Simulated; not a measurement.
# CrSiTe3: parallel and opposed starts, part 2 of 2

A self-consistent run ends on one state, which hangs on the start. Several orders of CrSiTe3 are therefore started and their energies compared.

Plane-wave spin-polarised DFT; first run at PBEsol with U = 3.5 eV on Cr d; each input names its own settings.

So far, largest site moment (μB): step 3 (order 2, typed as antiferro +−) 3.53; step 4 (start 3: antiferro q=(0,0,1/2) +−−+) 3.54; step 5 (order 4, typed as antiferro q=(0,0,1/2) +−+−) 3.56; step 6 (run 5 (antiferro q=(0,0,1/2) +−−+)) 3.54.

In doubt: couplings from runs with rigid moments are approximate, which bears on exchange couplings and what follows from them.

## (7) Order 6, typed as antiferro +−

An open shell under U can end in several orbital states, so this order is run again from the occupation matrices of the lowest run so far.

input.yaml

```yaml
crystal:
  lattice:
    - [3.4152614328, 1.9718021076, 7.2576780084]
    - [-3.4152614328, 1.9718021076, 7.2576780084]
    - [0.0, -3.9436042152, 7.2576780084]
  atoms:
    - { symbol: Cr, position: [0.6661873, 0.6661873, 0.6661873], spin: 3.0 }
    - { symbol: Cr, position: [0.3338127, 0.3338127, 0.3338127], spin: -3.0 }
    - { symbol: Si, position: [0.05220242, 0.05220242, 0.05220242] }
    - { symbol: Si, position: [0.94779758, 0.94779758, 0.94779758] }
    - { symbol: Te, position: [0.72118351, 0.07765044, 0.43974779] }
    - { symbol: Te, position: [0.43974779, 0.72118351, 0.07765044] }
    - { symbol: Te, position: [0.07765044, 0.43974779, 0.72118351] }
    - { symbol: Te, position: [0.92234956, 0.56025221, 0.27881649] }
    - { symbol: Te, position: [0.56025221, 0.27881649, 0.92234956] }
    - { symbol: Te, position: [0.27881649, 0.92234956, 0.56025221] }
magnetization:
  spin_polarized: true
kpoints:
  mp_grid: { grid: [6, 6, 6] }
hamiltonian:
  xc: pbesol
  hubbard:
    occupation_matrices:
      a0_more:
        matrix:
          - [0.9916, 0.0017, -0.0002, -0.0006, -0.0001]
          - [0.0017, 0.7852, -0.0009, 0.1319, -0.0018]
          - [-0.0002, -0.0009, 0.7848, -0.0009, -0.1291]
          - [-0.0006, 0.1319, -0.0009, 0.9017, 0.0003]
          - [-0.0001, -0.0018, -0.1291, 0.0003, 0.9052]
      a0_less:
        matrix:
          - [0.0415, 0.0005, 0.0, -0.0013, 0.0]
          - [0.0005, 0.1439, -0.0001, -0.0707, 0.0006]
          - [0.0, -0.0001, 0.142, 0.0006, 0.0712]
          - [-0.0013, -0.0707, 0.0006, 0.0738, -0.0001]
          - [0.0, 0.0006, 0.0712, -0.0001, 0.0751]
      a1_more:
        matrix:
          - [0.9916, 0.0017, -0.0002, -0.0006, -0.0001]
          - [0.0017, 0.7852, -0.0009, 0.1319, -0.0018]
          - [-0.0002, -0.0009, 0.7848, -0.0009, -0.1291]
          - [-0.0006, 0.1319, -0.0009, 0.9017, 0.0003]
          - [-0.0001, -0.0018, -0.1291, 0.0003, 0.9052]
      a1_less:
        matrix:
          - [0.0415, 0.0005, 0.0, -0.0013, 0.0]
          - [0.0005, 0.1439, -0.0001, -0.0707, 0.0006]
          - [0.0, -0.0001, 0.142, 0.0006, 0.0712]
          - [-0.0013, -0.0707, 0.0006, 0.0738, -0.0001]
          - [0.0, 0.0006, 0.0712, -0.0001, 0.0751]
    sites:
      - { site: 0, l: d, u_eff: 3.5, starting_ns: [{ spin: up, occupation_matrix: a0_more }, { spin: down, occupation_matrix: a0_less }] }
      - { site: 1, l: d, u_eff: 3.5, starting_ns: [{ spin: up, occupation_matrix: a1_less }, { spin: down, occupation_matrix: a1_more }] }
    projectors: ortho-atomic
scf:
  occupations: { method: fermi_dirac, width: 0.05 }
  lower_state_search: "off"
checkpoint:
  write: ground.run
  compress: false
  write_wavefunctions: false
  write_every: 100000
```

The run is started by

```sh
> dft run input.yaml --threads 4 --pin off --max-ram 15360MiB --backend cpu --events-out ev --progress --plain --runs-dir out
```

It took 3.6 min on 4 threads of Arm Neoverse V2, shared host; peak memory 4.1 GiB.

The run ends antiferromagnetic, with moments up to 3.53 μB.

It ends on the same state as the earlier run of this order.

## (8) The states side by side

Lowest of the starts tried; no proof of the ground state. Ranking, by row:

```
               typed order        final state  order kept  energy over the lowest (meV an atom)  energy (meV a magnetic atom)  largest moment (μB)  net moment (μB a cell)  atoms
antiferro q=(0,0,1/2) +-+-  antiferromagnetic         yes                                     0                             0                3.564                       0     20
antiferro q=(0,0,1/2) +--+  antiferromagnetic         yes                                 5.413                         27.06                3.537                       0     20
              antiferro +-  antiferromagnetic         yes                                 7.803                         39.02                 3.53                       0     10
```

## (9) Check by the couplings

Couplings from a run on the lowest state (rigid moments), the nearest shells, then any above a tenth of the largest J:

```
 pair  distance (Å)  mean J (meV)  range within the shell (meV)
Cr–Cr          3.94          5.82                         0.075
Cr–Cr          6.83        -0.201                         0.011
Cr–Cr          7.24       -0.0113                             0
Cr–Cr          7.89         -1.08                          0.10
Cr–Cr          8.26       -0.0629                         0.021
Cr–Cr          8.28        -0.279                             0
Cr–Cr          9.95        -0.297                          0.56
Cr–Cr         10.43        -0.127                         0.079
```

With E = −Σ J e·e over ordered pairs, summed pair by pair out to 10.73 Å, the orders cost (meV a magnetic atom):

```
               typed order  self-consistent  from the couplings
antiferro q=(0,0,1/2) +-+-              0.0                 0.0
antiferro q=(0,0,1/2) +--+             27.1                19.3
              antiferro +-             39.0                22.4
```

## (10) Summary of results

```json
{
  "lowest of the finished runs": "antiferromagnetic (typed antiferro q=(0,0,1/2) +−+−)",
  "largest site moment in that state": "3.56 μB",
  "net moment a cell in that state": "0 μB",
  "next state": "antiferromagnetic, 27.1 meV a magnetic atom higher"
}
```

What this shows: Of the runs that finished, the antiferromagnetic state from the start «antiferro q=(0,0,1/2) +−+−» lies lowest, with moments up to 3.56 μB, 27 meV a magnetic atom below the next, another antiferromagnetic state. The ranking misses a lower state: the start «ferro ++» had converged 1.5 meV an atom below the lowest ranked state before its run was cut in a later stage. When it was cut no result file was written. The moments on Cr change by no more than 1 % between the orders, so they keep their size. A coupling run on the lowest state with moments reads a negative rotation (-14 meV a cell at q = (-0.50, -0.50, 0.33) of its cell, a point of a coarse mesh), so another order, collinear or not, may lie lower; for orders in the ranking the self-consistent energies outweigh this reading. The couplings rank the orders as the self-consistent runs do; the largest miss is 16.6 meV, on an order at 39.0 meV. Not in the ranking, since the run did not finish: «ferro ++». When it was cut, «ferro ++» had a Harris–Foulkes energy 1.5 meV an atom below the lowest ranked state, so the ranking may miss the ground state.

**Limits.** Only 3 distinct collinear end states were compared; further patterns, canted and longer-period orders are not in the ranking. This is not the lowest state: the start «ferro ++» had converged 1.5 meV an atom lower before its run was cut in a later stage, so the results are those of an excited state. The cell is a computed entry of a database, at its computed volume; whether it is the phase that this substance takes at low temperature was not checked, so the results belong to this structure alone. The program's own search for lower states was off in the run that this rests on.

[Logs and program files are shortened in this print: banners, set-up blocks, solver, clock and traceback lines can be left out without a mark of their own.]

[Logs are printed without paths, hosts, clocks, repeated set-up lines and the standing remarks that a program may print on its own settings, such as how far it seeks lower states.]

[Hosts, paths, dates, database ids (printed as entryN), source tags and the programs' standing remarks are cut or masked in the printed files.]

[Where a cell is said to come from a database of computed structures, the database is the Materials Project.]
